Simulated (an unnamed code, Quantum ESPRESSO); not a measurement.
## LuHg (Pm-3m): faulty phonon inputs

Aim: a sound run on LuHg (Pm-3m), then inputs with one fault each.

Calculated with Quantum ESPRESSO 7.5; DFT LDA, scalar-relativistic, plane waves, JTH PAW pseudopotentials.

### Step 1. The structure

The structure is cubic, space group Pm-3m (No. 221). The conventional cell has a = 3.537 Å, b = 3.537 Å, c = 3.537 Å, α = 90.00°, β = 90.00°, γ = 90.00°. Nearest to Lu lie 8 Hg at 3.06 Å. Nearest to Hg lie 8 Lu at 3.06 Å. Farther neighbours are not listed.

### Step 2. Ground state

Perturbation theory inherits every error of the wavefunctions, so the threshold is set near the limit of the arithmetic. Occupations are smeared.

scf.in

```
&control
   calculation = 'scf'
   prefix = 'x'
   outdir = './tmp'
   pseudo_dir = './pseudo'
   tprnfor = .true.
   tstress = .true.
/
&system
   ibrav = 1
   celldm(1) = 6.68389279
   nat = 2
   ntyp = 2
   ecutwfc = 40.0
   ecutrho = 200.0
   occupations = 'smearing'
   smearing = 'mv'
   degauss = 0.02
/
&electrons
   conv_thr = 1.0d-12
   mixing_beta = 0.7
   electron_maxstep = 100
/
ATOMIC_SPECIES
 Lu    174.9668  Lu.upf
 Hg    200.5920  Hg.upf
ATOMIC_POSITIONS crystal
 Lu     0.500000000   0.500000000   0.500000000
 Hg     0.000000000   0.000000000   0.000000000
K_POINTS automatic
 8 8 8 0 0 0
```

The run is started by

```bash
$ OMP_NUM_THREADS=1 mpirun -n 4 pw.x -nk 4 -in scf.in > scf.out
```

The program printed:

```text
[banners, grids, parts of the stress and lines that vanish by symmetry left out]
Program PWSCF v.7.5
     file Lu.upf: wavefunction(s)  5S 6S 5P 0P 5D 0D 4F 0F renormalized
     file Hg.upf: wavefunction(s)  6S 0S 6P 0P 5D 0D renormalized
[...]
kinetic-energy cutoff     =      40.0000  Ry
     charge density cutoff     =     200.0000  Ry
     scf convergence threshold =      1.0E-12
[...]
Exchange-correlation= SLA PW NOGX NOGC
                           (   1   4   0   0   0   0   0)
[...]
48 Sym. Ops., with inversion, found
[...]
number of k points=    35  Marzari-Vanderbilt smearing, width (Ry)=  0.0200
[...]
c_bands:  1 eigenvalues not converged
[...]
c_bands:  1 eigenvalues not converged
     c_bands:  3 eigenvalues not converged
     c_bands:  3 eigenvalues not converged
     c_bands:  3 eigenvalues not converged
     c_bands:  4 eigenvalues not converged
     c_bands:  2 eigenvalues not converged
[...]
c_bands:  1 eigenvalues not converged
[...]
End of self-consistent calculation
[...]
the Fermi energy is    17.9104 ev
!    total energy              =   -1846.41935645 Ry
[...]
convergence has been achieved in  40 iterations
[...]
atom    1 type  1   force =     0.00000000    0.00000000    0.00000000
     atom    2 type  2   force =     0.00000000    0.00000000    0.00000000
     Total force =     0.000000     Total SCF correction =     0.000000
[...]
total   stress  (Ry/bohr**3)                   (kbar)     P=        0.71
[...]
XML data file, charge density, pseudopotentials, collected wavefunctions

   JOB DONE.
```

The job ended after 27 s (4 MPI ranks of Arm Neoverse V2, shared host).

Read from the output:

```yaml
volume_per_atom: 22.12 Å³
pressure: 0.071 GPa
gap_on_the_k_mesh: 0 eV
```

The cell stands at 0.071 GPa, close enough for phonons.

### Step 3. Linear response at Γ

At q = 0 one unit cell holds all displacements; symmetry groups them into irreducible representations that are solved one by one. With smeared occupations no response to a homogeneous field can be asked.

ph.in

```
phonons
&inputph
   prefix = 'x'
   outdir = './tmp'
   fildyn = 'g.dyn'
   tr2_ph = 1.0d-18
   alpha_mix(1) = 0.4
   nmix_ph = 8
/
0.000000000 0.000000000 0.000000000
```

The run is started by

```bash
$ OMP_NUM_THREADS=1 mpirun -n 4 ph.x -nk 4 -in ph.in > ph.out
```

The program printed:

```text
[banners, grids, parts of the stress and lines that vanish by symmetry left out]
[banner, memory and clock lines left out]
Program PHONON v.7.5

     ./tmp/x.save/

     file Lu.upf: wavefunction(s)  5S 6S 5P 0P 5D 0D 4F 0F renormalized
     file Hg.upf: wavefunction(s)  6S 0S 6P 0P 5D 0D renormalized

     IMPORTANT: XC functional enforced from input :
     Exchange-correlation= PW
                           (   1   4   0   0   0   0   0)
     Any further DFT definition will be discarded
     Please, verify this is what you really want

     G-vector sticks info

     Reading collected, re-writing distributed wavefunctions in ./tmp/

     Number and degeneracy of irreps per q-point
       N         xq(1)         xq(2)         xq(3)   N irreps
       1   0.000000000   0.000000000   0.000000000       2
        3   3

     Calculation of q =    0.0000000   0.0000000   0.0000000

     phonons

     bravais-lattice index     =            1
     lattice parameter (alat)  =       6.6839  a.u.
     unit-cell volume          =     298.5991 (a.u.)^3
     number of atoms/cell      =            2
     number of atomic types    =            2
     kinetic-energy cut-off    =      40.0000  Ry
     charge density cut-off    =     200.0000  Ry
     convergence threshold     =      1.0E-18
     beta                      =       0.4000
     number of iterations used =            8
     Exchange-correlation= PW
                           (   1   4   0   0   0   0   0)

     celldm(1)=    6.68389  celldm(2)=    0.00000  celldm(3)=    0.00000
     celldm(4)=    0.00000  celldm(5)=    0.00000  celldm(6)=    0.00000

     crystal axes: (cart. coord. in units of alat)
               a(1) = (  1.0000  0.0000  0.0000 )
               a(2) = (  0.0000  1.0000  0.0000 )
               a(3) = (  0.0000  0.0000  1.0000 )

     reciprocal axes: (cart. coord. in units 2 pi/alat)
               b(1) = (  1.0000  0.0000  0.0000 )
               b(2) = (  0.0000  1.0000  0.0000 )
               b(3) = (  0.0000  0.0000  1.0000 )

     Atoms inside the unit cell:

     Cartesian axes

     site n.  atom      mass           positions (alat units)
        1  Lu    174.9668   tau(    1) = (    0.50000    0.50000    0.50000  )
        2  Hg    200.5920   tau(    2) = (    0.00000    0.00000    0.00000  )

     Computing dynamical matrix for
                    q = (   0.0000000   0.0000000   0.0000000 )

     49 Sym.Ops. (with q -> -q+G )

     G cutoff =  226.3233  (  14243 G-vectors)     FFT grid: ( 32, 32, 32)
     G cutoff =  181.0586  (  10251 G-vectors)  smooth grid: ( 27, 27, 27)

     number of k points=    35  Marzari-Vanderbilt smearing, width (Ry)=  0.0200
                       cart. coord. in units 2pi/alat
        k(    1) = (   0.0000000   0.0000000   0.0000000), wk =   0.0039062
        k(    2) = (   0.0000000   0.0000000   0.1250000), wk =   0.0234375
        k(    3) = (   0.0000000   0.0000000   0.2500000), wk =   0.0234375
        [... further k-points left out ...]

     PseudoPot. # 1 for Lu read from file:
     ./pseudo/Lu.upf
     Pseudo is Projector augmented-wave + core cor, Zval = 25.0
     Shape of augmentation charge: SINC**2
     Using radial grid of 1118 points,  8 beta functions with:
                l(1) =   0
                l(2) =   0
                l(3) =   1
                l(4) =   1
                l(5) =   2
                l(6) =   2
                l(7) =   3
                l(8) =   3
     Q(r) pseudized with 0 coefficients

     PseudoPot. # 2 for Hg read from file:
     ./pseudo/Hg.upf
     Pseudo is Projector augmented-wave + core cor, Zval = 12.0
     Shape of augmentation charge: SINC**2
     Using radial grid of 1128 points,  6 beta functions with:
                l(1) =   0
                l(2) =   0
                l(3) =   1
                l(4) =   1
                l(5) =   2
                l(6) =   2
     Q(r) pseudized with 0 coefficients

     Mode symmetry, O_h (m-3m)  point group:

     Atomic displacements:
     There are    2 irreducible representations

     Representation     1      3 modes -  To be done

     Representation     2      3 modes -  To be done

     Alpha used in Ewald sum =   1.9000

     Representation #   1 modes #   1   2   3

     Self-consistent Calculation
      thresh= 1.000E-02 alpha_mix =  0.400 |ddv_scf|^2 =  3.134E-06
      thresh= 1.770E-04 alpha_mix =  0.400 |ddv_scf|^2 =  1.053E-07
      thresh= 3.244E-05 alpha_mix =  0.400 |ddv_scf|^2 =  3.568E-09
      thresh= 5.973E-06 alpha_mix =  0.400 |ddv_scf|^2 =  2.049E-10
      thresh= 1.431E-06 alpha_mix =  0.400 |ddv_scf|^2 =  1.459E-12
      thresh= 1.208E-07 alpha_mix =  0.400 |ddv_scf|^2 =  1.212E-13
      thresh= 3.481E-08 alpha_mix =  0.400 |ddv_scf|^2 =  3.337E-15
      thresh= 5.777E-09 alpha_mix =  0.400 |ddv_scf|^2 =  2.924E-18
      thresh= 1.710E-10 alpha_mix =  0.400 |ddv_scf|^2 =  8.263E-19

     End of self-consistent calculation

     Convergence has been achieved

     Representation #   2 modes #   4   5   6

     Self-consistent Calculation
      thresh= 1.000E-02 alpha_mix =  0.400 |ddv_scf|^2 =  3.658E-05
      thresh= 6.048E-04 alpha_mix =  0.400 |ddv_scf|^2 =  1.997E-07
      thresh= 4.468E-05 alpha_mix =  0.400 |ddv_scf|^2 =  2.086E-08
      thresh= 1.444E-05 alpha_mix =  0.400 |ddv_scf|^2 =  8.418E-10
      thresh= 2.901E-06 alpha_mix =  0.400 |ddv_scf|^2 =  3.974E-12
      thresh= 1.993E-07 alpha_mix =  0.400 |ddv_scf|^2 =  7.131E-13
      thresh= 8.444E-08 alpha_mix =  0.400 |ddv_scf|^2 =  1.677E-14
      thresh= 1.295E-08 alpha_mix =  0.400 |ddv_scf|^2 =  6.446E-17
      thresh= 8.029E-10 alpha_mix =  0.400 |ddv_scf|^2 =  1.124E-17
      thresh= 3.352E-10 alpha_mix =  0.400 |ddv_scf|^2 =  4.725E-20

     End of self-consistent calculation

     Convergence has been achieved

     Number of q in the star =    1
     List of q in the star:
          1   0.000000000   0.000000000   0.000000000

     Diagonalizing the dynamical matrix

     q = (    0.000000000   0.000000000   0.000000000 )

 **************************************************************************
     freq (    1) =       0.052649 [THz] =       1.756174 [cm-1]
     freq (    2) =       0.052649 [THz] =       1.756174 [cm-1]
     freq (    3) =       0.052649 [THz] =       1.756174 [cm-1]
     freq (    4) =       2.830197 [THz] =      94.405223 [cm-1]
     freq (    5) =       2.830197 [THz] =      94.405223 [cm-1]
     freq (    6) =       2.830197 [THz] =      94.405223 [cm-1]
 **************************************************************************

     Mode symmetry, O_h (m-3m)  point group:

     freq (   1-   3) =          1.8  [cm-1]   --> T_1u G_15  G_4- I
     freq (   4-   6) =         94.4  [cm-1]   --> T_1u G_15  G_4- I
```

The job ended after 2.7 min (4 MPI ranks; 11 min of CPU time).

Read from the output:

| Property | Result |
| --- | --- |
| largest acoustic frequency at the zone centre before the sum rule | 1.76 cm⁻¹ |
| highest optical zone-centre mode (no LO-TO term) | 94.41 cm⁻¹ |
| lowest optical zone-centre mode | 94.41 cm⁻¹ |

Optical modes; normalised displacements of the dynamical-matrix file. The modes at Γ (shares of kinetic energy by element, %):

```tsv
mode	frequency (cm⁻¹)	symmetry	Lu %	Hg %
1	94.4	T1u	53	47
2	94.4	T1u	53	47
3	94.4	T1u	53	47
```

Displacements in mode 3 (94.4 cm⁻¹), the largest set to 1:
```
Lu1 -1.00  0.00  0.00
Hg2  0.87  0.00  0.00
```

The acoustic modes at Γ come out as far as 1.8 cm⁻¹ from zero, where they should vanish, a small numerical error.

### Step 4. Self-consistent run for the response: a meta-GGA with ultrasoft or PAW files

A fault is put into the input on purpose.

Edit scf.in of step 2 so:

```diff
@@ -15,2 +15,3 @@
    ecutrho = 200.0
+   input_dft = 'tpss'
    occupations = 'smearing'
@@ -20,5 +21,5 @@
 &electrons
-   conv_thr = 1.0d-12
+   conv_thr = 1.0d-10
    mixing_beta = 0.7
-   electron_maxstep = 100
+   electron_maxstep = 60
 /
```

The run is started by

```bash
$ OMP_NUM_THREADS=1 mpirun -n 4 pw.x -nk 4 -in scf.in > scf.out
```

The program printed:

```text
[banner, memory and clock lines left out]
Program PWSCF v.7.5

     file Lu.upf: wavefunction(s)  5S 6S 5P 0P 5D 0D 4F 0F renormalized
     file Hg.upf: wavefunction(s)  6S 0S 6P 0P 5D 0D renormalized

     IMPORTANT: XC functional enforced from input :
     Exchange-correlation= TPSS
                           (   0   0   0   0   0   1   0)
     Any further DFT definition will be discarded
     Please, verify this is what you really want

 %%%%%%%%%%%%%%%%%%%%%%%%%%%%%%%%%%%%%%%%%%%%%%%%%%%%%%%%%%%%%%%%%%%%%%%%%%%%%%
     Error in routine setup (1):
     Meta-GGA not implemented with USPP/PAW
 %%%%%%%%%%%%%%%%%%%%%%%%%%%%%%%%%%%%%%%%%%%%%%%%%%%%%%%%%%%%%%%%%%%%%%%%%%%%%%

     stopping ...
[abort message of the MPI launcher left out]
[abort message of the MPI launcher left out]

```

The job ended after 0.76 s (4 MPI ranks).

The program refused the input: “Error in routine setup (1)”.

The fault: a meta-GGA with ultrasoft or PAW files.

pw.x runs meta-GGAs with norm-conserving files alone.

### Step 5. Self-consistent run for the response: a cutoff typed in eV

Edit scf.in of step 4 so:

```diff
@@ -13,5 +13,4 @@
    ntyp = 2
-   ecutwfc = 40.0
-   ecutrho = 200.0
-   input_dft = 'tpss'
+   ecutwfc = 544
+   ecutrho = 2720.0
    occupations = 'smearing'
```

The program printed:

```text
[banners, grids, parts of the stress and lines that vanish by symmetry left out]
[banner, memory and clock lines left out]
Program PWSCF v.7.5

[...]
kinetic-energy cutoff     =     544.0000  Ry
     charge density cutoff     =    2720.0000  Ry
     scf convergence threshold =      1.0E-10
[...]
Exchange-correlation= SLA PW NOGX NOGC
                           (   1   4   0   0   0   0   0)
[...]
48 Sym. Ops., with inversion, found
[...]
number of k points=    35  Marzari-Vanderbilt smearing, width (Ry)=  0.0200
[...]
iteration #  3     ecut=   544.00 Ry     beta= 0.70
     Davidson diagonalization with overlap

[key lines of the parts left out:]
total energy              =   -1848.99123920 Ry
```

Run time: 90 s. Hardware: 4 MPI ranks.

The run was cut off at its time limit.

The fault: a cutoff typed in eV.

pw.x reads Rydberg, so the basis is 13.6 times higher in energy and about 50 times larger than meant.

### Step 6. Results

```json
{
 "A meta-GGA with ultrasoft or PAW files (pw.x)": "refused: Error in routine setup (1)",
 "A cutoff typed in eV (pw.x)": "cut off at the time limit"
}
```

An error message ends the chain for a meta-GGA with ultrasoft or PAW files. With a cutoff typed in eV the run met its time limit without a result.

[Host names and launcher messages were left out of these logs when they were recorded.]

[Logs are printed without paths, hosts, clocks, repeated set-up lines and the standing remarks that a program may print on its own settings, such as how far it seeks lower states.]

[Hosts, paths, dates, database ids (printed as entryN), source tags and the programs' standing remarks are cut or masked in the printed files.]
